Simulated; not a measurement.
## Sensitivity of the G0W0 gap of Mg2Si (Fm-3m)

Aim: change settings of a G0W0 run on Mg2Si (Fm-3m) and see what moves.

Program: an electronic-structure code. Level of theory: G0W0 on PBE, plane waves, PAW; PAW set soft_1. Results are calculated unless marked as measured.

## (1) Starting point

The structure is cubic, space group Fm-3m (No. 225). The conventional cell has a = 6.350 Å, b = 6.350 Å, c = 6.350 Å, α = 90.00°, β = 90.00°, γ = 90.00°. Nearest to Mg lie 4 Si at 2.75 Å. Nearest to Si lie 8 Mg at 2.75 Å. Farther neighbours are not listed.

The cell and positions come from the Crystallography Open Database and are kept as given unless a step says otherwise.

## (2) The base run: 4×4×4 mesh, 67 empty bands, screening to 60 eV, PAW set soft_1 files

Now the one-shot GW correction: screening in the RPA, then the self-energy of the levels asked for. This step takes PAW set soft_1 files.

File input.yaml:

```yaml
crystal:
  lattice:
    - [0.0, 3.175, 3.175]
    - [3.175, 0.0, 3.175]
    - [3.175, 3.175, 0.0]
  atoms:
    - { symbol: Mg, position: [0.25, 0.25, 0.25] }
    - { symbol: Mg, position: [0.75, 0.75, 0.75] }
    - { symbol: Si, position: [0.0, 0.0, 0.0] }
kpoints:
  mp_grid: { grid: [4, 4, 4] }
hamiltonian:
  xc: pbe
  pseudopotentials: { kind: paw, paw: { folder: soft_1 } }
scf:
  occupations: { method: fixed }
gw:
  n_empty_bands: 67
  ecut_chi: 60
  qp_bands: [v2, c2]
  qp_kpoints: band_edges
  screening: { model: contour_deformation }
```

Started as:

```bash
$ dft run input.yaml --threads 3 --pin off --max-ram 92160MiB --backend cuda --events-out ev --progress --plain --runs-dir out --devices 1 --max-vram 13GiB
```

Numbers of over 12 decimals in the logs are rounded to 6 here.

The log of the run:

```text
GPUs: using 1 of 1 available (devices: 1).
Engine: dft, x86_64-unknown-linux-gnu
Pseudopotentials: kind: paw
Pseudopotential: Mg, paw, valence charge 10, recommended cutoff 420 eV (normal), soft_1/Mg.paw
Pseudopotential: Si, paw, valence charge 4, recommended cutoff 420 eV (normal), soft_1/Si.paw
Functional definition: PBE
  parameter kappa = 0.804
  parameter beta = 0.066725
  exchange = pbe_x(kappa = kappa, mu = beta*pi^2/3)
  correlation = pbe_c(beta = beta)
device memory: the entry about to start is reckoned to put 0.9 GiB on a device that reports 40.1 GiB free (of which the cap on the GPU budget leaves the run 13.0 GiB)
GPU FFT provider: cuFFT
GPU libraries: cuBLAS 13.8.2, cuFFT 12.4.0, cuSOLVER 12.3.4
Crystal: 3 atoms, lattice volume = 64.012 Å³
Basis set: ecut = 420 eV, 1243 PW (Γ)
Bands: 16, of which v1, the nominal top of the filled ones, is band 12 counted from 1 (11 counted from 0)
Symmetry: 48 space group operations
Space group: Fm-3m (ITA 225), of the structure as read, at distance tolerance 4.0e-5 Å
k-points: 8 of 64
Non-local potential: Mg, projectors of the file, l = 0: 3, l = 1: 2, l = 2: 1
Non-local potential: Si, projectors of the file, l = 0: 2, l = 1: 2, l = 2: 1
PAW form: soft (Blöchl's): semilocal exchange-correlation on the pseudo side does not see the compensation charge
PAW one-centre angular grid: Mg, 110 points (default); XC on 64 Gauss nodes
PAW one-centre angular grid: Si, 110 points (default); XC on 64 Gauss nodes
Initial density: superposition of atomic densities (chi_scale 0.1, normalization cell, long waves kept (reshape's long-wave potential 0.00 eV rms))
Initial wavefunctions: pseudopotential atomic-orbital guess
GPU buffer pool allocated for 32768 grid points (all kernels)
GPU transforms: local potential and band sums: pruned to the plane-wave sphere, on 30×30×30
Functional: x = pbe(κ = 0.804, μ = 0.219515), c = pbe(β = 0.066725)
SCF iter   1: F=—  HF=-4484.056944 eV  |F-HF|=—  |Δ(HF+E_count)|=         —  Δρ=3.04e-2  dr2=1.28e0  ethr=3.10e-3  ⟨swp⟩=4.8  Hψ=598  notcnv=0  defer=9
preconditioner: auto → none  [insulator: Δε(μ)=0.754 eV  Ē_g=7.249 eV  n_scr=14 (ndim 8)  ℏωp=13.1 eV  f_vac=0.000  ε∞_Penn≈4.3]
SCF iter   2: F=—  HF=-4483.724623 eV  |F-HF|=—  |Δ(HF+E_count)|=   3.32e-1  Δρ=1.12e-2  dr2=6.98e-2  ethr=3.10e-3  ⟨swp⟩=3.0  Hψ=262  notcnv=0  defer=9
SCF iter   3: F=—  HF=-4483.729608 eV  |F-HF|=—  |Δ(HF+E_count)|=   4.99e-3  Δρ=4.97e-3  dr2=1.47e-2  ethr=2.91e-4  ⟨swp⟩=2.0  Hψ=149  notcnv=0  defer=11
SCF iter   4: F=—  HF=-4483.732590 eV  |F-HF|=—  |Δ(HF+E_count)|=   2.98e-3  Δρ=2.12e-4  dr2=2.41e-5  ethr=6.12e-5  ⟨swp⟩=2.0  Hψ=177  notcnv=0  defer=11
[...]
E_nonlocal   = 412.903278
  E_hartree    = 1245.311179
  E_xc         = -109.015791
  E_vxc        = -115.592259  (∫ρ·V_xc dr)
  E_paw        = -1113.956554  (= ΣΔE_a)
  E_vpaw       = -89.197771  (= ΣTr[D̂ρ^β])
  E_aug_tail   = -0.000258  (compensation charges beyond the density's cutoff)
  E_ewald      = -1515.462388
  E_smearing   = -0.000000  (= −TS)
  E_closure    = 0.000000  (closes the sum)
  Σ components = -4483.732610   (vs F -4483.732610, Δ=0.00e0)
--- Band table (eV; the first three rows and the last of 8) ---
  k-point 0: bands = [... 8 lower, -3.2172, 5.9029, 5.9029, 5.9029, 7.7768, 8.4412, 8.4412, 8.4412]
  k-point 1: bands = [... 8 lower, -2.6729, 3.1041, 5.4687, 5.4687, 7.5435, 8.8918, 8.8918, 10.7283]
  k-point 2: bands = [... 8 lower, -1.7749, 1.1233, 5.1979, 5.1979, 7.1446, 8.4238, 8.4238, 10.8767]
  k-point 7: bands = [... 8 lower, -1.1608, 2.2850, 2.2850, 3.2297, 8.5549, 9.4445, 9.4445, 9.7782]
--- G₀W₀: contour deformation, 8 samples at zero and on the imaginary axis and 1 off it, 64 q-points, 67 empty bands' worth ---
  eigenvalues of the whole cell's RPA ε∞ on this k-mesh (on a slab, of 1 + 4πα/V) = 28.2056, 28.2056, 28.2056; static W/v taken at q = 0 is 0.035454
  bands read: the sum over 79 bands ends inside a degenerate multiplet in 4 slots, whose members it reads at an even weight; the widest, k=0: bands 78 to 80 (counted from 1) at 2/3 each
  gw.qp_kpoints: band_edges: 6 of 8 stored k-points solved, in 1 pass; an edge of the gap read off the rows below is read off those points alone
    valence top: of the k-points left out ik 5 came nearest to being solved in a further pass, in band 12 (counted from 1, as in the quasiparticle table): it holds the edge there only if its correction is more favourable than any solved in that band by at least 0.810 eV; those differ by 0.114 eV
    conduction bottom: of the k-points left out ik 5 came nearest to being solved in a further pass, in band 13 (counted from 1, as in the quasiparticle table): it holds the edge there only if its correction is more favourable than any solved in that band by at least 1.603 eV; those differ by 0.253 eV
    ik  band        ε_KS         Σx   Σc(E_QP)       V_xc       Z   E_QP_lin       E_QP  E_QP is
     0    11      5.9029   -12.5918     1.0477   -11.3255  0.7431     5.6840     5.6844  root
     0    12      5.9029   -12.5918     1.0477   -11.3255  0.7431     5.6840     5.6844  root
     0    13      7.7768    -6.9792    -3.9520   -11.1579  0.7514     8.0044     8.0035  root
     0    14      8.4412    -5.8124    -3.8629    -9.8250  0.7445     8.5913     8.5909  root
     1    11      5.4687   -12.6045     1.1713   -11.1918  0.7405     5.2267     5.2273  root
     1    12      5.4687   -12.6045     1.1713   -11.1918  0.7405     5.2267     5.2273  root
     1    13      7.5435    -6.5995    -3.7886   -10.6018  0.7515     7.7580     7.7572  root
     1    14      8.8918    -5.3999    -4.0394    -9.5774  0.7438     9.0303     9.0300  root
[...]
6    11      3.9486   -12.8670     1.8684   -10.6662  0.7213     3.6143     3.6162  root
     6    12      3.9486   -12.8670     1.8684   -10.6662  0.7213     3.6143     3.6162  root
     6    13      6.0763    -4.7740    -3.3442    -8.0995  0.7644     6.0576     6.0576  root
     6    14      6.2799    -6.2914    -3.3737    -9.8326  0.7583     6.4477     6.4475  root
[key lines of the parts left out:]
SCF converged after 6 iterations
Free energy (F): -4483.732610 eV
Fermi energy:    5.902949 eV
```

Run time: 9.7 s. Hardware: 1 × NVIDIA H100 80GB HBM3 (shared by 6 runs) with 3 threads of AMD EPYC 7R13 (Zen 3), shared host; peak memory 0.98 GiB.

This step gave:

* bands summed: 79
* RPA ε∞ on this mesh (eigenvalues): 28.21, 28.21, 28.21
* plane waves in the screening matrix: 65
* q-points in the mesh: 64
* G0W0 gap on the mesh: 0.3732 eV
* k of the valence top: 0, 0, 0
* k of the conduction bottom: 0, -0.5, -0.5
* starting gap on the mesh: 0.1733 eV
* Z at the valence top: 0.7431
* Z at the conduction bottom: 0.7644
* least direct G0W0 gap on the computed points: 2.319 eV

The gap on the mesh goes from 0.17 eV to 0.37 eV, a correction of +0.20 eV. Between the two edge states, bare exchange in place of the xc potential would open the gap by 4.59 eV, and correlation takes back 4.39 eV.

## (3) Variant: fewer bands

input.yaml, as its differences from that of step 2:

```diff
@@ -17,4 +17,4 @@
 gw:
-  n_empty_bands: 67
-  ecut_chi: 60
+  n_empty_bands: 48
+  ecut_chi: 100
   qp_bands: [v2, c2]
```

The log of the run:

```text
GPUs: using 1 of 1 available (devices: 1).
[...]
GPU FFT provider: cuFFT
GPU libraries: cuBLAS 13.8.2, cuFFT 12.4.0, cuSOLVER 12.3.4
Crystal: 3 atoms, lattice volume = 64.012 Å³
Basis set: ecut = 420 eV, 1243 PW (Γ)
Bands: 16, of which v1, the nominal top of the filled ones, is band 12 counted from 1 (11 counted from 0)
Symmetry: 48 space group operations
[...]
k-points: 8 of 64
[...]
GPU buffer pool allocated for 32768 grid points (all kernels)
[...]
SCF iter   1: F=—  HF=-4484.056944 eV  |F-HF|=—  |Δ(HF+E_count)|=         —  Δρ=3.04e-2  dr2=1.28e0  ethr=3.10e-3  ⟨swp⟩=4.8  Hψ=598  notcnv=0  defer=9
[...]
SCF iter   6: F=-4483.732610 eV  HF=-4483.732610 eV  |F-HF|=3.00e-8  |Δ(HF+E_count)|=   1.61e-6  Δρ=5.39e-6  dr2=4.19e-8  ethr=4.17e-10  ⟨swp⟩=5.9  Hψ=553  notcnv=0
SCF 1 converged in 6 iterations: F = -4483.732610 eV  dr2 = 4.19e-8
[...]
NSCF: frozen V_eff on 8 k-points
[...]
G₀W₀ screening: q 1/8
[... further progress lines ...]
[...]
SCF converged after 6 iterations
Free energy (F): -4483.732610 eV
[...]
Internal energy: -4483.732610 eV  (E = F + TS)
E sigma→0 (E₀):  -4483.732610 eV
Fermi energy:    5.902949 eV
[...]
--- Band table (eV; the first three rows and the last of 8) ---
  k-point 0: bands = [... 8 lower, -3.2172, 5.9029, 5.9029, 5.9029, 7.7768, 8.4412, 8.4412, 8.4412]
  k-point 1: bands = [... 8 lower, -2.6729, 3.1041, 5.4687, 5.4687, 7.5435, 8.8918, 8.8918, 10.7283]
  k-point 2: bands = [... 8 lower, -1.7749, 1.1233, 5.1979, 5.1979, 7.1446, 8.4238, 8.4238, 10.8767]
  k-point 7: bands = [... 8 lower, -1.1608, 2.2850, 2.2850, 3.2297, 8.5549, 9.4445, 9.4445, 9.7782]
[...]
0    11      5.9029   -12.5918     1.1068   -11.3255  0.7424     5.7433     5.7435  root
     0    12      5.9029   -12.5918     1.1068   -11.3255  0.7424     5.7433     5.7435  root
     0    13      7.7768    -6.9792    -3.8995   -11.1579  0.7510     8.0574     8.0559  root
     0    14      8.4412    -5.8124    -3.7621    -9.8250  0.7444     8.6927     8.6917  root
     1    11      5.4687   -12.6045     1.2339   -11.1918  0.7398     5.2896     5.2899  root
     1    12      5.4687   -12.6045     1.2339   -11.1918  0.7398     5.2896     5.2899  root
     1    13      7.5435    -6.5995    -3.7082   -10.6018  0.7512     7.8390     7.8376  root
     1    14      8.8918    -5.3999    -3.9429    -9.5774  0.7437     9.1273     9.1264  root
[...]
6    11      3.9486   -12.8670     1.9338   -10.6662  0.7207     3.6804     3.6816  root
     6    12      3.9486   -12.8670     1.9338   -10.6662  0.7207     3.6804     3.6816  root
     6    13      6.0763    -4.7740    -3.2732    -8.0995  0.7644     6.1287     6.1286  root
     6    14      6.2799    -6.2914    -3.2802    -9.8326  0.7582     6.5417     6.5410  root
```

The job ended after 7.5 s (1 × NVIDIA H100 80GB HBM3 (shared by 6 runs) with 3 threads; peak memory 0.97 GiB; 4.8 s of CPU time).

Against the base:

```tsv
setting	base	variant
empty bands	67	48
screening cutoff (eV)	60	100
```

```tsv
quantity	variant	base
starting gap on the mesh	0.173	0.173
G0W0 gap on the mesh	0.385	0.373
least direct G0W0 gap on the computed points	2.312	2.319
Z at the valence top	0.742	0.743
Z at the conduction bottom	0.764	0.764
```

## (4) Variant: no symmetry

input.yaml, as its differences from that of step 3:

```diff
@@ -9,2 +9,3 @@
     - { symbol: Si, position: [0.0, 0.0, 0.0] }
+  symmetry: { detect: false }
 kpoints:
@@ -17,4 +18,4 @@
 gw:
-  n_empty_bands: 48
-  ecut_chi: 100
+  n_empty_bands: 67
+  ecut_chi: 60
   qp_bands: [v2, c2]
```

The log of the run:

```text
GPUs: using 1 of 1 available (devices: 1).
[...]
GPU FFT provider: cuFFT
GPU libraries: cuBLAS 13.8.2, cuFFT 12.4.0, cuSOLVER 12.3.4
Crystal: 3 atoms, lattice volume = 64.012 Å³
Basis set: ecut = 420 eV, 1243 PW (Γ)
Bands: 16, of which v1, the nominal top of the filled ones, is band 12 counted from 1 (11 counted from 0)
Symmetry: 1 space group operations
k-points: 36 of 64 (time reversal used)
[...]
GPU buffer pool allocated for 32768 grid points (all kernels)
[...]
SCF iter   1: F=—  HF=-4484.056959 eV  |F-HF|=—  |Δ(HF+E_count)|=         —  Δρ=3.04e-2  dr2=1.28e0  ethr=3.10e-3  ⟨swp⟩=4.5  Hψ=2689  notcnv=0  defer=48
[...]
SCF iter   6: F=-4483.732610 eV  HF=-4483.732610 eV  |F-HF|=1.02e-8  |Δ(HF+E_count)|=   1.69e-6  Δρ=3.73e-6  dr2=1.46e-8  ethr=4.17e-10  ⟨swp⟩=5.9  Hψ=2282  notcnv=0
SCF 1 converged in 6 iterations: F = -4483.732610 eV  dr2 = 1.46e-8
[...]
NSCF: frozen V_eff on 36 k-points, pencils in batches of 32, up to order 64
[...]
G₀W₀ screening: q 1/36
[... further progress lines ...]
[...]
SCF converged after 6 iterations
Free energy (F): -4483.732610 eV
[...]
Internal energy: -4483.732610 eV  (E = F + TS)
E sigma→0 (E₀):  -4483.732610 eV
Fermi energy:    5.902900 eV
[...]
--- Band table (eV; the first three rows and the last of 36) ---
  k-point 0: bands = [... 8 lower, -3.2172, 5.9029, 5.9029, 5.9029, 7.7767, 8.4412, 8.4412, 8.4412]
  k-point 1: bands = [... 8 lower, -2.6730, 3.1041, 5.4687, 5.4687, 7.5434, 8.8918, 8.8918, 10.7283]
  k-point 2: bands = [... 8 lower, -1.7750, 1.1233, 5.1978, 5.1978, 7.1446, 8.4238, 8.4238, 10.8767]
  k-point 35: bands = [... 8 lower, -1.7750, 1.1233, 5.1978, 5.1978, 7.1446, 8.4238, 8.4238, 10.8767]
[...]
0    11      5.9029   -12.5918     1.0477   -11.3256  0.7431     5.6839     5.6843  root
     0    12      5.9029   -12.5918     1.0477   -11.3256  0.7431     5.6839     5.6843  root
     0    13      7.7767    -6.9792    -3.9520   -11.1579  0.7514     8.0044     8.0035  root
     0    14      8.4412    -5.8124    -3.8629    -9.8250  0.7445     8.5913     8.5909  root
     1    11      5.4687   -12.6046     1.1713   -11.1919  0.7405     5.2266     5.2273  root
     1    12      5.4687   -12.6046     1.1713   -11.1919  0.7405     5.2266     5.2273  root
     1    13      7.5434    -6.5995    -3.7886   -10.6018  0.7515     7.7580     7.7572  root
     1    14      8.8918    -5.3999    -4.0393    -9.5774  0.7438     9.0303     9.0299  root
[...]
35    11      5.1978   -12.7990     1.3329   -11.2044  0.7372     4.9351     4.9361  root
    35    12      5.1978   -12.7990     1.3329   -11.2044  0.7372     4.9351     4.9361  root
    35    13      7.1446    -6.8594    -3.6787   -10.7725  0.7542     7.3797     7.3790  root
    35    14      8.4238    -4.9798    -3.9387    -9.0215  0.7495     8.5270     8.5268  root
```

It took 14 s on 1 × NVIDIA H100 80GB HBM3 (shared by 6 runs) with 3 threads; peak memory 1 GiB.

The G0W0 gap on the mesh is 0.373 eV.

Against the base:

```tsv
setting	base	variant
symmetry detection	-	false
```

```tsv
quantity	variant	base
starting gap on the mesh	0.173	0.173
G0W0 gap on the mesh	0.373	0.373
least direct G0W0 gap on the computed points	2.319	2.319
Z at the valence top	0.743	0.743
Z at the conduction bottom	0.764	0.764
```

## (5) Results

| Property | Result |
| --- | --- |
| base | 0.37 eV, 9.7 s |
| fewer bands | 0.39 eV, 7.5 s |
| no symmetry | 0.37 eV, 14 s |

Fewer bands: the gap moves by +0.01 eV; such settings are too crude to quote. The variant differs from the base in empty bands and screening cutoff together, so the change can't be laid to one of them. No symmetry: the gap moves by +0.0001 eV. Symmetry itself changes the cost, not the physics. All runs here use a coarse mesh and modest cutoffs; they test settings and are not final values. The 4×4×4 mesh is coarse for this cell (its supercell is 18 Å along the shortest edge). The RPA ε∞ on it, from the PBE start, is 28.21; such meshes misread the long-range screening, most where the gap is narrow. The RPA ε∞ on this mesh reaches over 25; with a narrow direct gap a coarse mesh can overstate it, and the correction is then too small.

[Paths, hosts, dates, memory and timing lines, banners, echoed tables and standing remarks are left out of the program output.]

[Logs are printed without paths, hosts, clocks, repeated set-up lines and the standing remarks that a program may print on its own settings, such as how far it seeks lower states.]

[Runs of the session that timed out or met a known fault of the program may be left out.]

[Cells called generated may have been cut or substituted from an entry of the Crystallography Open Database or the Materials Project.]

[Hosts, paths, dates, database ids (printed as entryN), source tags and the programs' standing remarks are cut or masked in the printed files.]
